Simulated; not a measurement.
## InSe (model structure) sheet: optical absorption

Wanted: the polarisability per area and the absorbance of a InSe (model structure) sheet. The cell was made here by substitution or stacking, whether or not such a phase is known.

Method: DFT, PBE, plane-wave PAW, default files, scalar-relativistic, independent-particle optical response without local fields.

This is a report of a sequence of runs, with most program output left out.

### 1. Set-up

The cell holds 4 atoms: 2 In and 2 Se. Cell: a = 4.055 Å, b = 4.055 Å, c = 33.996 Å, α = 90.0°, β = 90.0°, γ = 60.0°. All Ga replaced by In in a single layer of GaSe. Vacuum lies along c. The height across the vacuum is the one that the program set for its solve, not the one typed.

### 2. Relaxation

Spectra hang on bond lengths, so the cell is first brought to its minimum.

This step: DFT, PBE, plane-wave PAW, default files, scalar-relativistic, relaxation.

input.yaml reads:

```yaml
crystal:
  lattice:
    - [4.0549047, 0.0, 0.0]
    - [2.02745236, 3.51165048, 0.0]
    - [0.0, 0.0, 20.74487116]
  atoms:
    - { symbol: In, position: [0.0, 0.0, 0.43689915] }
    - { symbol: In, position: [0.0, 0.0, 0.56304777] }
    - { symbol: Se, position: [0.66666667, 0.66666667, 0.62286881] }
    - { symbol: Se, position: [0.66666667, 0.66666667, 0.37713119] }
  periodic: [true, true, false]
kpoints:
  mp_grid: { grid: [8, 8, 1] }
scf:
  occupations: { method: fermi_dirac, width: 0.05 }
hamiltonian:
  xc: pbe
  pseudopotentials: { kind: paw }
output:
  forces: true
  stress: true
relax:
  f_tol: 0.02
  max_steps: 50
  cell: {}
```

Launch:

```
$ dft run input.yaml --threads 4 --pin off --max-ram 8192MiB --backend cpu --events-out ev --progress --plain --runs-dir out
```

Wall time 14 s (4 threads of Intel Xeon Platinum 8488C (Sapphire Rapids), shared host); peak memory 0.9 GiB; 55 s of CPU time.

With the open boundary the program solves in a cell lengthened to 34.0 Å along the normal; volumes below are of that cell.

Relaxation path:

```
step  energy less that of the first step (eV)  largest force component (eV/Å)  volume (Å³)
   1                                   0.0000                          1.0381       484.08
   2                                  -0.1296                          0.3405       488.76
   3                                  -0.1468                          0.1353       489.60
   4                                  -0.1490                          0.0268       490.53
   5                                  -0.1491                          0.0029       490.83
  6*                                  -0.1494                          0.0028       490.83
```

Relaxation steps marked * repeat the geometry before them on a plane-wave basis chosen anew for their cell, so energy and pressure can jump there.

The run keeps the 12 symmetry operations that it works with, so distortions that break them were not tested.

```
cell as run  before  after  change
      a (Å)   4.055  4.083  +0.7 %
      b (Å)   4.055  4.083  +0.7 %
```

The atoms that moved most (Å, along periodic axes as changes of fractional coordinates times the final cell, across vacuum about the mean position):

```
atom     dx     dy      dz  length
 Se3  0.000  0.000   0.139   0.139
 Se4  0.000  0.000  -0.139   0.139
 In1  0.000  0.000  -0.104   0.104
 In2  0.000  0.000   0.104   0.104
```

Final coordinates:

```cif
data_structure
_symmetry_space_group_name_H-M 'P 1'
_symmetry_Int_Tables_number 1
_cell_length_a 4.0831
_cell_length_b 4.0831
_cell_length_c 33.9956
_cell_angle_alpha 90.000
_cell_angle_beta 90.000
_cell_angle_gamma 60.000
_cell_volume 490.83
loop_
_atom_site_label
_atom_site_type_symbol
_atom_site_fract_x
_atom_site_fract_y
_atom_site_fract_z
_atom_site_occupancy
In1 In 0.00000 0.00000 0.26356 1
In2 In 0.00000 0.00000 0.34665 1
Se3 Se 0.66667 0.66667 0.38416 1
Se4 Se 0.66667 0.66667 0.22605 1
```

The relaxation ends with a largest force component of 0.0028 eV/Å.

### 3. Ground state and bands

The self-consistent density comes first; it also tells whether there is a gap, which decides the occupations and the need for a Drude term.

This step: DFT, PBE, plane-wave PAW, default files, scalar-relativistic, ground state.

The cell differs from the one that the last finished run ended in (c 33.996 → 20.380 Å).

input.yaml reads:

```yaml
crystal:
  lattice:
    - [4.0830832647, -5.8e-09, 0.0]
    - [2.0415416374, 3.5360538301, 0.0]
    - [0.0, 0.0, 20.38]
  atoms:
    - { symbol: In, position: [0.0, 0.0, 0.4306943564] }
    - { symbol: In, position: [0.0, 0.0, 0.5693056436] }
    - { symbol: Se, position: [0.6666666667, 0.6666666667, 0.6318699145] }
    - { symbol: Se, position: [0.6666666667, 0.6666666667, 0.3681300855] }
kpoints:
  mp_grid: { grid: [8, 8, 1] }
  band_path:
    path:
      - [0.0, 0.0, 0.0]
      - [0.0, -0.5, 0.0]
      - [0.33333333, -0.33333333, 0.0]
      - [0.0, 0.0, 0.0]
    npoints: 20
scf:
  occupations: { method: fermi_dirac, width: 0.05 }
  n_extra_bands: 8
hamiltonian:
  xc: pbe
  pseudopotentials: { kind: paw }
output:
  forces: true
  stress: true
  populations: true
  write_bands: true
  write_density: true
  write_potential: true
  elf: true
  volumetric_format: npy
```

Elapsed: 5.8 s, on 4 threads; peak memory 0.88 GiB.

This step gave:

```
free energy                  : -22135.9397 eV
Fermi energy                 : -0.1962 eV
gap by band count            : 1.407 eV
electrons                    : 58
symmetry operations          : 12
gap on the path              : 1.402 eV
least direct gap on the path : 1.474 eV
```

There is a gap, 1.40 eV on the path, so no carriers' term is needed.

The electronic bands at the labelled points (eV, zero at the Fermi level; v1 is the highest filled band, c1 the lowest empty one):

```
  point     v4     v3     v2     v1    c1    c2    c3    c4
      Γ  -1.35  -1.28  -1.28  -0.83  0.64  1.86  4.12  4.12
halfway  -2.47  -1.90  -1.77  -0.86  1.79  2.07  3.90  4.00
      M  -2.34  -2.29  -2.17  -1.68  1.41  1.51  3.40  3.70
halfway  -2.96  -2.65  -2.11  -1.69  1.90  1.92  3.51  4.03
      K  -3.50  -2.48  -2.04  -1.83  1.83  2.19  3.25  4.29
halfway  -2.41  -2.40  -2.19  -0.91  2.09  2.50  3.46  4.29
      Γ  -1.35  -1.28  -1.28  -0.83  0.64  1.86  4.12  4.12
```

ELF in the ca plane at fractional y = 0.667, with atoms of Se within 0.2 Å of it. It is the smooth field of the valence electrons, not physical close to the nuclei.

Values, 6 rows by 16 columns, each cell a mean:
```
0.00 0.00 0.00 0.00 0.02 0.25 0.69 0.76 0.60 0.19 0.11 0.33 0.71 0.77 0.54 0.11
0.00 0.00 0.00 0.00 0.05 0.44 0.84 0.46 0.66 0.20 0.03 0.43 0.55 0.67 0.75 0.22
0.00 0.00 0.00 0.00 0.04 0.40 0.82 0.59 0.68 0.19 0.04 0.42 0.63 0.73 0.72 0.20
0.00 0.00 0.00 0.00 0.01 0.17 0.57 0.71 0.51 0.20 0.18 0.28 0.64 0.69 0.42 0.07
0.00 0.00 0.00 0.00 0.00 0.01 0.07 0.19 0.20 0.29 0.40 0.23 0.21 0.14 0.03 0.00
0.00 0.00 0.00 0.00 0.00 0.03 0.17 0.33 0.25 0.27 0.36 0.23 0.30 0.28 0.09 0.01
```
Atoms in or near the plane, at fractional coordinates: Se at (0.63, 0.67), Se at (0.37, 0.67).

Electrostatic potential energy in the ca plane at fractional y = 0.667, with atoms of Se within 0.2 Å of it. With pseudopotentials it is smooth inside the atoms' cores, unlike the true potential.

Ten even steps from '0' (-19 eV) to '9' (5 eV), each cell a mean:
```
99999999999999999987556788899888876567999999
99999999999999999861001688999998840003799999
99999999999999999830330389999998711320599999
99999999999999999722540279999998702540489999
99999999999999999830220489999998710220599999
99999999999999999962003688999998851014899999
99999999999999999987667778889888776668999999
99999999999999999999887767888877678889999999
99999999999999999999987666788876667899999999
99999999999999999999987666788876667899999999
99999999999999999999887777888877778889999999
```
Atoms in or near the plane, at fractional coordinates: Se at (0.63, 0.67), Se at (0.37, 0.67).

### 4. Spectrum

With the density converged, the vertical transitions are summed over the zone.

This step: DFT, PBE, plane-wave PAW, default files, scalar-relativistic, independent-particle optical response without local fields.

input.yaml, the sections that differ from step 3:

```yaml
kpoints:
  mp_grid: { grid: [8, 8, 1] }
scf:
  occupations: { method: fixed }
output:
  optics:
    e_range: [0, 15]
    de: 0.05
    sigma: 0.1
    nscf_kmesh: { grid: [15, 15, 1] }
    bands: { spectra_wanted_up_to: 15 }
# crystal, hamiltonian: as in step 3
```

Elapsed: 44 s, on 4 threads; peak memory 1.6 GiB.

This step gave:

```
static polarisability along x                         : 5.099 Å
onset (0.5 % absorbance, or the direct gap if higher) : 1.857 eV
strongest absorbance peak                             : 4.193 eV
peak absorbance                                       : 24.86 %
least direct gap on the mesh                          : 1.474 eV
bands summed                                          : 91
spectra valid up to                                   : 20.71 eV
program's estimate of the k-sum error in Im epsilon   : 0.11 %
electrons in the f-sum                                : 23.69
```

The absorbance of the free sheet, E ∥ x or y has structure finer than the step of the table below, so its rows give means over 0.5 eV, whole bins alone (the curve runs from 0 to 15 eV). Peaks (eV: height): 4.20: 24.8, 5.05: 16.6, 6.10: 21.5, 8.95: 9.60.

Absorbance of the free sheet, E ∥ x or y against photon energy; means over each step:

photon energy (eV), absorbance of the free sheet, E ∥ x or y (%) and a bar:
```
      1.5        0.0 
      2.0        1.8 ##
      2.5        2.7 ###
      3.0        7.0 #########
      3.5       16.6 #####################
      4.0       23.7 ##############################
      4.5       17.3 ######################
      5.0       14.4 ##################
      5.5       14.0 ##################
      6.0       18.5 #######################
      6.5       15.5 ####################
      7.0       10.7 #############
      7.5        8.5 ###########
      8.0        8.3 ###########
      8.5        5.8 #######
      9.0        7.7 ##########
      9.5        7.6 ##########
     10.0        5.3 #######
     10.5        4.8 ######
     11.0        3.8 #####
     11.5        3.1 ####
     12.0        2.9 ####
     12.5        2.5 ###
     13.0        2.7 ###
     13.5        2.8 ####
     14.0        3.3 ####
     14.5        3.0 ####
```

The Im polarisability per area, E ∥ x or y has structure finer than the step of the table below, so its rows give means over 0.5 eV, whole bins alone (the curve runs from 0 to 15 eV). Peaks (eV: height): 3.65: 13.9, 6.10: 7.19.

Im polarisability per area, E ∥ x or y against photon energy; means over each step:

```
photon energy (eV)  Im polarisability per area, E ∥ x or y (Å)
               1.5                                     0.00108
               2.0                                        1.39
               2.5                                        1.76
               3.0                                        3.95
               3.5                                        9.28
               4.0                                        12.5
               4.5                                        7.52
               5.0                                        5.34
               5.5                                        4.68
               6.0                                        6.03
               6.5                                        4.49
               7.0                                        2.72
               7.5                                        1.95
               8.0                                        1.80
               8.5                                        1.13
               9.0                                        1.47
               9.5                                        1.36
              10.0                                       0.887
              10.5                                       0.751
              11.0                                       0.565
              11.5                                       0.439
              12.0                                       0.396
              12.5                                       0.325
              13.0                                       0.336
              13.5                                       0.331
              14.0                                       0.383
              14.5                                       0.338
```

Table of Re polarisability per area, E ∥ x or y by photon energy:

photon energy (eV), Re polarisability per area, E ∥ x or y (Å) and a bar from the least value:
```
      0.0        5.1 #################
      0.5        5.2 #################
      1.0        5.5 ##################
      1.5        6.1 ###################
      2.0        7.7 ######################
      2.5        7.2 #####################
      3.0        8.7 ########################
      3.5       11.5 ##############################
      4.0        1.5 ##########
      4.5       -2.8 #
      5.0       -0.1 ######
      5.5        0.1 #######
      6.0       -0.3 ######
      6.5       -2.6 #
      7.0       -3.2 
      7.5       -2.3 ##
      8.0       -2.1 ##
      8.5       -1.6 ###
      9.0       -1.8 ###
      9.5       -1.5 ###
     10.0       -1.6 ###
     10.5       -1.3 ####
     11.0       -1.2 ####
     11.5       -1.1 ####
     12.0       -0.9 #####
     12.5       -0.8 #####
     13.0       -0.6 #####
     13.5       -0.6 #####
     14.0       -0.5 #####
     14.5       -0.6 #####
     15.0       -0.5 #####
```

### 5. Static response with local fields

Perturbation theory gives the static response with local fields and the functional's kernel, and it needs no empty bands.

This step: DFT, PBE, plane-wave PAW, default files, scalar-relativistic, static field response by perturbation theory with local fields.

input.yaml, the sections that differ from step 4:

```yaml
crystal:
  lattice:
    - [4.0830832647, -5.8e-09, 0.0]
    - [2.0415416374, 3.5360538301, 0.0]
    - [0.0, 0.0, 20.38]
  atoms:
    - { symbol: In, position: [0.0, 0.0, 0.4306943564] }
    - { symbol: In, position: [0.0, 0.0, 0.5693056436] }
    - { symbol: Se, position: [0.6666666667, 0.6666666667, 0.6318699145] }
    - { symbol: Se, position: [0.6666666667, 0.6666666667, 0.3681300855] }
  periodic: [true, true, false]
dielectric: {}
# kpoints, scf, hamiltonian: as in step 4
# output: removed
```

Elapsed: 69 s, on 4 threads; peak memory 2.4 GiB.

This step gave:

| Quantity | Value |
| --- | --- |
| static polarisability along x | 4.667 Å |

Polarisability per area with local fields (Å):

```
4.67 0.00 0.00
0.00 4.67 0.00
0.00 0.00 0.58
```

Diagonal elements. Born, by row:

```
atom  Z*xx (e)  Z*yy (e)  Z*zz (e)
 In1     2.445     2.445     0.169
 In2     2.445     2.445     0.169
 Se3    -2.445    -2.445    -0.169
 Se4    -2.445    -2.445    -0.169
```

The principal values of the polarisability per area with local fields are 0.58, 4.67 and 4.67 Å.

### 6. Summary of results

```yaml
gap_on_the_path: 1.40 eV
least_direct_gap_on_the_path: 1.47 eV
static_polarisability_along_x: 5.10 Å
onset_0p5_absorbance_or_the_direct_gap_if_higher: 1.86 eV
strongest_absorbance_peak: 4.19 eV
peak_absorbance: 24.9 %
static_polarisability_along_x_static_response_with_local_fields: 4.67 Å
```

What this shows: At this level (PBE, independent particles) the InSe sheet has a static in-plane polarisability of 5.10 Å (4.67 Å with local fields) and absorbs 2.7 % of green light at normal incidence. The gap is indirect (1.40 eV), so absorption without phonons can begin only at the direct gap of 1.47 eV. In the base run the highest peak of the absorbance is 24.9 % of normally incident light, at 4.19 eV (E ∥ x, up to 15 eV). With local fields and the functional's kernel the static response is 4.67 against 5.10 for independent particles (-8 %). In the base spectrum excitons and phonon-assisted transitions are missing, and so are local fields; PBE gaps are as a rule too small, which pulls the onset down and the polarisability up. In the base run ε includes the program's bounded estimate of what the bands above those summed add. Spin-orbit coupling is left out although heavy atoms are present. In the base run the cell is 20.4 Å high, and the in-plane polarisability is (ε − 1) times that height over 4π; a run in another cell uses its own height.

[Logs are printed without paths, hosts, clocks, repeated set-up lines and the standing remarks that a program may print on its own settings, such as how far it seeks lower states.]

[Hosts, paths, dates, database ids (printed as entryN), source tags and the programs' standing remarks are cut or masked in the printed files.]
